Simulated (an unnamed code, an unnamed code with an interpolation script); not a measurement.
In doubt: one-shot GW on d or f shells is unsure, so the values of those runs are not to be relied on.

Rows from a G0W0 calculation on Cu2O (Cuprite) (unnamed code; G0W0 on LDA, plane waves, PAW; PAW set soft_1; 4×4×4 mesh, 322 empty bands, screening to 150 eV, PAW set soft_1 files), in eV. Spin-orbit coupling is left out.

The database entry behind the starting cell differs from later determinations by our own check (0.1 to 0.3 % short, probably kX units), so it need not match the best structure at ambient conditions.

| row | Σx | Σc | Vxc | Z |
| --- | --- | --- | --- | --- |
| A | -31.05 | -1.55 | -33.44 | 0.68 |
| B | -46.90 | 9.42 | -37.45 | 0.58 |
| C | -47.79 | 9.37 | -38.31 | 0.61 |
| D | -41.04 | 6.31 | -34.73 | 0.66 |
| E | -48.21 | 10.04 | -38.10 | 0.58 |
| F | -47.07 | 9.81 | -37.19 | 0.58 |

Question: Which rows are filled states and which are empty ones, and how can one tell?

Filled: B, C, D, E and F. Empty: A. The sign of Σc tells: for a filled state bare exchange, which holds its interaction with itself, lies below Vxc (Σx − Vxc is -6.3 eV or lower here) and screening gives part back as a positive Σc. For an empty state Σx lies above Vxc (+2.4 eV or more) and the Coulomb hole leaves Σc negative.

Run time: 23 s on 1 × NVIDIA H100 80GB HBM3 (shared by up to 6 runs) with 3 threads of AMD EPYC 7R13 (Zen 3), shared host (unnamed code, G0W0, LDA, Cu2O, 6 atoms, k-mesh 4×4×4, cutoff 420 eV, 322 empty bands, screening cutoff 150 eV, contour deformation).

[Runs of the session that timed out or met a known fault of the program may be left out.]

[Hosts, paths, dates, database ids (printed as entryN), source tags and the programs' standing remarks are cut or masked in the printed files.]
